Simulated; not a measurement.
# Hf_i (6-fold void) in HfO2 (P2_1/c), charge +1, part 2 of 2

How does the lattice of HfO2 (P2_1/c) respond to Hf_i (6-fold void) at charge +1, and which states lie at the filling edge? The model is a cell of 96 host atoms with 1 Hf put in.

Plane-wave PAW DFT, r2SCAN; relaxation and single points of a defect supercell at fixed charge in a uniform background.

So far: The structure; Relaxation, r2SCAN.

### Step 3. Levels and charges at this geometry

Level of this step: plane-wave PAW DFT, r2SCAN; single point of a charged defect supercell on the structure relaxed with r2SCAN; PAW set soft_1.

The relaxed structure is kept and the sampling changed to a 2×2×2 shifted mesh. This run also reports how far each state near the gap is spread, and the spin density at the nuclei.

The sampling is now a 2×2×2 shifted mesh.

Contents of qp1_M1.point/input.yaml:

```yaml
crystal:
  checkpoint: "../qp1_M1.relax.run"
  host: checkpoint
total_charge: 1
basis:
  ecutwfc: 500
  xc_grid: 2
hamiltonian:
  xc: r2scan
  pseudopotentials: { kind: paw, paw: { folder: soft_1 } }
kpoints:
  mp_grid: { grid: [2, 2, 2], shift: [0.5, 0.5, 0.5] }
magnetization:
  spin_polarized: true
  initial_magnetization: 1
  spin_locking: { lock_magnetization: hard }
scf:
  occupations: { method: fermi_dirac, width: 0.01 }
  max_iter: 80
output:
  forces: true
  eigenvalues: true
  charged_corrections:
    epsilon: [[5.04, 0.0, 0.14], [0.0, 5.07, 0.0], [0.14, 0.0, 4.75]]
    static_epsilon: [[20.65, 0.0, 1.35], [0.0, 18.84, 0.0], [1.35, 0.0, 15.26]]
    defect_position: [0.460359, 0.238119, 0.001468]
  eigenstates: { localisation: true }
  populations: true
  efg: {}
checkpoint:
  read: "../qp1_M1.relax.run"
  write: "../qp1_M1.point.run"
  compress: false
  write_wavefunctions: false
  write_every: 100000
```

Run with:

```
> dft run input.yaml --threads 5 --pin off --max-ram 37683MiB --backend cuda --events-out ev --progress --plain --runs-dir out
```

Numbers of over 12 decimals in the logs are rounded to 6 here.

The log of the run:

```text
[...]
crystal.checkpoint: the structure is that of <dir>, a `relax` run, at its step 14: its result, under r2scan at a charge of 1 e; 97 atoms read, 0 with a starting moment; crystal.structure_sha256 for this input is
Hf: output.efg is read without spin–orbit coupling, which moves field gradients at and beside such atoms by some per cent and up to a factor of two; PAW files take it under magnetization.noncollinear and magnetization.spin_orbit
[...]
concurrent solve slots: 4 of 5 are kept, ahead of what memory takes: no pass of the eigensolver takes more rounds on 4
[...]
GPU FFT provider: cuFFT
GPU libraries: cuBLAS 13.8.2, cuFFT 12.4.0, cuSOLVER 12.3.4
Crystal: 97 atoms, lattice volume = 1107.655 Å³
Basis set: ecut = 500 eV, 28081 PW (Γ), exchange–correlation on 150×160×160 points (8 copies of the dense FFT grid, shifted against one another)
Bands: 746, of which v1, the nominal top of the filled ones, is band 621 counted from 1 (620 counted from 0)
Symmetry: 1 space group operations
[...]
k-points: 4 of 8 (time reversal used)
[...]
Stability of the state it starts from, as read at its close in the collinear treatment: not read, because the mixer in use, unlike msr1, does not test its closes by its own steps (another_mixer); its run was given moments
Starting moments: Σ|m| = 1 μB on 97 of 97 sites; this step starts from the density that it was given
[...]
GPU buffer pool allocated for 480000 grid points (all kernels)
[...]
SCF iter   6: F=-555814.300860 eV  HF=-555814.300860 eV  |F-HF|=4.31e-9  |Δ(HF+E_count)|=   1.96e-8  Δρ=1.08e-6 (↑1.08e-6 ↓1.08e-6)  dr2=4.24e-8  dr2_τ=5.19e-10  dr2_m=2.82e-10  M=1.000 μB ∫|m|=1.121 μB  ethr=8.06e-12  ⟨swp⟩=4.0  Hψ=15975  notcnv=0
SCF 1 converged in 6 iterations: F = -555814.300860 eV  dr2 = 4.24e-8
[...]
some or all of what a close reads of its open shells is tried by no SCF: some or all of their fillings by name were not asked, since the model of its bands would take too long in so large a cell. [...]
this state was not tested for a lower state beside it, because the mixer in use, unlike msr1, does not test its closes by its own steps (another_mixer; see scf.mixing.algorithm and scf.lower_state_search)
SCF converged after 6 iterations
Magnetization: 1.0000 μB (621.0000 up, 620.0000 down)
Absolute magnetization: 1.1303 μB (∫|ρ↑−ρ↓|, with the PAW one-centre terms)
[...]
Per-site moments (μB) at R_I (Å): [(0.000750904, 0.830881), (1.073121997902558e-6, 0.844293), (0.021826, 0.842019), [... 94 left out ...]
Free energy (F): -555814.300860 eV
[...]
Internal energy: -555814.300860 eV  (E = F + TS)
E sigma→0 (E₀):  -555814.300860 eV
Fermi energy:    16.955571 (↑ 17.115535, ↓ 16.942898) eV
[...]
--- Forces (eV/Å), atoms counted from 1 ---
  atom   1  Hf     0.00360067    -0.00045847     0.00031183
  atom   2  Hf    -0.00183215     0.00249612     0.00264757
  atom   3  Hf     0.00122470     0.00064087    -0.00565549
  [... 3 atoms left out ...]
  atom   7  O     -0.00085810    -0.00023440     0.00629208
  [... 2 atoms left out ...]
  atom  10  O      0.00525705    -0.00119394     0.00207124
  [... 6 atoms left out ...]
  atom  17  O     -0.00277194     0.00433736     0.00261552
  atom  18  O      0.00369269    -0.00272988    -0.00497418
  [... 4 atoms left out ...]
  atom  23  O     -0.00338443    -0.00240832     0.00256898
  [... 33 atoms left out ...]
  atom  57  O      0.00268697    -0.00367760     0.00015080
  [... 3 atoms left out ...]
  atom  61  Hf    -0.00472518     0.00670237     0.00129835
  [... 10 atoms left out ...]
  atom  72  O      0.00350497     0.00314780     0.00072376
  [... 24 atoms left out ...]
  atom  97  Hf    -0.00372834    -0.01263113    -0.00177662
  max |Σ_I F_I| component: 8.58e-4 eV/Å
--- PAW observables at the nuclei: V_zz in 10²¹ V/m², potentials from the cell's mean, atoms counted from 1 ---
  [... 4 lines on atoms farther from the defect left out ...]
  atom   3  Hf V_zz =   -25.201433   η = 0.5155   by run symmetry: allowed
            electrostatic potential = -14186.268609 V   contact ρ = 8672046.833168 e/Å³   contact ρ_s (e/Å³): all electrons -0.233993, valence -0.330838
  [... 6 lines on atoms farther from the defect left out ...]
  atom   7  O  V_zz =    -2.412090   η = 0.8444   by run symmetry: allowed
[...]
atom  10  O  V_zz =    -1.996309   η = 0.7066   by run symmetry: allowed
[...]
atom  17  O  V_zz =    +3.448718   η = 0.4011   by run symmetry: allowed
[...]
atom  18  O  V_zz =    -1.903854   η = 0.9054   by run symmetry: allowed
[...]
atom  23  O  V_zz =    -1.182712   η = 0.1689   by run symmetry: allowed
[...]
atom  57  O  V_zz =    -3.488371   η = 0.6942   by run symmetry: allowed
[...]
atom  61  Hf V_zz =   -13.354862   η = 0.8384   by run symmetry: allowed
[...]
atom  72  O  V_zz =    -1.934748   η = 0.3800   by run symmetry: allowed
[...]
atom  97  Hf V_zz =   +31.625634   η = 0.4199   by run symmetry: allowed
[...]
F Makov-Payne    = n/a  (the rows are of the electrons' constant alone; dft place-levels tells what screens the charge)
[...]
--- Band table (eV; the first three rows and the last of 8) ---
[...]
[... further k-points left out ...]
--- Löwdin populations: 97 sites ---
  site symbol       q [e]    m [muB]
     0     Hf     24.4888     0.0026
     1     Hf     24.4955     0.0004
     2     Hf     24.7602     0.0588
  [... 3 atoms left out ...]
     6      O      6.6849     0.0092
  [... 2 atoms left out ...]
     9      O      6.6697     0.0065
  [... 6 atoms left out ...]
    16      O      6.7050     0.0096
    17      O      6.7193     0.0011
  [... 4 atoms left out ...]
    22      O      6.6307    -0.0030
  [... 33 atoms left out ...]
    56      O      6.6673     0.0077
  [... 3 atoms left out ...]
    60     Hf     24.7292     0.2894
  [... 10 atoms left out ...]
    71      O      6.6330     0.0122
  [... 24 atoms left out ...]
    96     Hf     25.2132     0.4157
  spilling = 0.002655 (of n_electrons = 1241.000000)
```

It took 44 s on 1 × NVIDIA H100 80GB HBM3 with 5 threads of AMD EPYC 7R13 (Zen 3), shared host; peak memory 5.3 GiB.

Under r2SCAN at a 2×2×2 shifted mesh the largest force component on this structure is 0.01 eV/Å.

From eigenstates.tsv, first k-point; energies on the run's zero. The participation number counts the atoms that a state is spread over, of 97; bands count from 0.

```
spin  band  energy (eV)  occupation  participation  largest share on  share
down   614       12.535        1.00           41.9               O35   0.05
down   615       12.598        1.00           54.6               O58   0.04
down   616       12.639        1.00           34.5               O96   0.07
down   617       12.818        1.00           31.4               O84   0.06
down   618       12.846        1.00           35.2               O58   0.05
down   619       16.470        1.00            8.0              Hf97   0.29
down   620       17.419        0.00           17.9              Hf97   0.17
down   621       17.848        0.00           58.5              Hf39   0.04
down   622       17.907        0.00           54.9              Hf28   0.06
down   623       18.001        0.00           54.0              Hf13   0.04
down   624       18.092        0.00           54.4              Hf38   0.06
  up   615       12.594        1.00           54.5               O58   0.04
  up   616       12.635        1.00           34.7               O96   0.07
  up   617       12.816        1.00           30.2               O84   0.07
  up   618       12.845        1.00           34.3               O58   0.05
  up   619       16.166        1.00            7.1              Hf97   0.28
  up   620       16.495        1.00            7.4              Hf97   0.31
  up   621       17.812        0.00           52.3               Hf3   0.05
  up   622       17.835        0.00           59.4              Hf39   0.04
  up   623       17.937        0.00           52.5              Hf38   0.05
  up   624       18.062        0.00           56.4              Hf13   0.06
  up   625       18.110        0.00           57.3              Hf39   0.05
```

Under r2SCAN at the first k-point of a 2×2×2 shifted mesh, the highest filled state is spin up, spread over 7 of 97 atoms, and the lowest empty one, 0.92 eV above it, is spin down, spread over 18 of 97 atoms.

Löwdin populations of the atoms near the centre, and their excess over far atoms of the same element, which can also hold differences between inequivalent host sites (the log counts sites from 0):

```
atom  distance from the centre (Å)  electrons  excess
Hf97                          0.41     25.213   0.726
 O57                          1.89      6.667  -0.023
 O10                          1.94      6.670  -0.021
 O72                          2.23      6.633  -0.058
  O7                          2.28      6.685  -0.006
 O23                          2.31      6.631  -0.060
 Hf3                          2.37     24.760   0.273
 O17                          2.61      6.705   0.014
```

The largest moments in the atoms' spheres: Hf97 0.14, Hf61 0.10, Hf3 0.02, O65 0.02, O72 0.02, O55 0.01 μB.

Isotropic hyperfine couplings from the contact spin densities (Fermi contact term with core polarisation, no dipolar part), the largest:

```
atom  isotope  distance from the centre (Å)  contact spin density (e/Å³)  A (MHz)
Hf97    177Hf                          0.41                         6.13    164.8
Hf61    177Hf                          2.76                         2.61     70.3
 O65      17O                          3.14                        0.206    -18.5
 O17      17O                          2.61                        0.174    -15.7
Hf62    177Hf                          5.11                        0.490     13.2
Hf86    177Hf                          5.17                        0.291      7.8
Hf52    177Hf                          3.00                       -0.286     -7.7
  O7      17O                          2.28                       0.0811     -7.3
 O66      17O                          4.73                       0.0701     -6.3
 Hf3    177Hf                          2.37                       -0.234     -6.3
```

From the caveats of place-levels on the r2SCAN run of this state at a 2×2×2 shifted mesh, each cut to its opening words:

- charge +1 (1 μB): it parts from the run at its places by a charge that spreads by about 1.9 Å along one vector (1.7 Å or more is wide), by the spins about the atoms, where the [...]
- charge +1 (1 μB): flagged: stability check not made

### Step 4. Summary of results

- charge: +1
- total moment: 1.00 μB, locked in the input
- energy gained in the first finished relaxation of this state as set up: 10.90 eV, from the start as set up
- largest displacement from the places given at the start: 0.42 Å
- neighbours of Hf97: O 2.11, O 2.15, O 2.16, O 2.17, O 2.24, O 2.34 Å
- correction by place-levels, image charge and alignment (r2SCAN): 0.48 eV
- highest filled state at the first k-point: spin up, spread over 7 of 97 atoms
- lowest empty state at the first k-point: 0.92 eV above it, spin down, spread over 18 of 97 atoms
- largest contact hyperfine coupling: 165 MHz (177Hf, Hf97)

**Reading.** At charge +1 the cell relaxes by 10.90 eV from its start (a figure that depends in part on that start) in its first finished relaxation; after the last one (r2SCAN) atoms stand up to 0.42 Å from the places given at the start; at the first k-point the highest filled state is spread over 7 of 97 atoms and the lowest empty one lies 0.92 eV above it. place-levels (r2SCAN) holds charge +1 at 1 μB, and puts (+2/+1) at 3.49 eV and (+1/0) at 3.95 eV above the valence top, with a gap of 4.60 eV. The energy fell by 10.902 eV from the randomly displaced start; against the sites as typed, O18 ends farthest off, by 0.42 Å, once the mean shift is taken out. Against a neutral run at the same places, place-levels reads the difference in charge as wide (1.86 Å where it is widest against the cell, wide from 1.75 Å); the carrier so read can be that of either run. Keep in mind: r2SCAN makes the gap too small and tends to spread out bound carriers; spin–orbit coupling, which can matter with heavy atoms, is left out.

[Logs are printed without paths, hosts, clocks, repeated set-up lines and the standing remarks that a program may print on its own settings, such as how far it seeks lower states.]

[Hosts, paths, dates, database ids (printed as entryN), source tags and the programs' standing remarks are cut or masked in the printed files.]

[A defect's name tells the site on which it was built; relaxed atoms can leave that site.]

[For some hosts the program warned that the k-mesh of the response run may be too coarse for force constants and the static dielectric constant; such warnings are not shown here.]
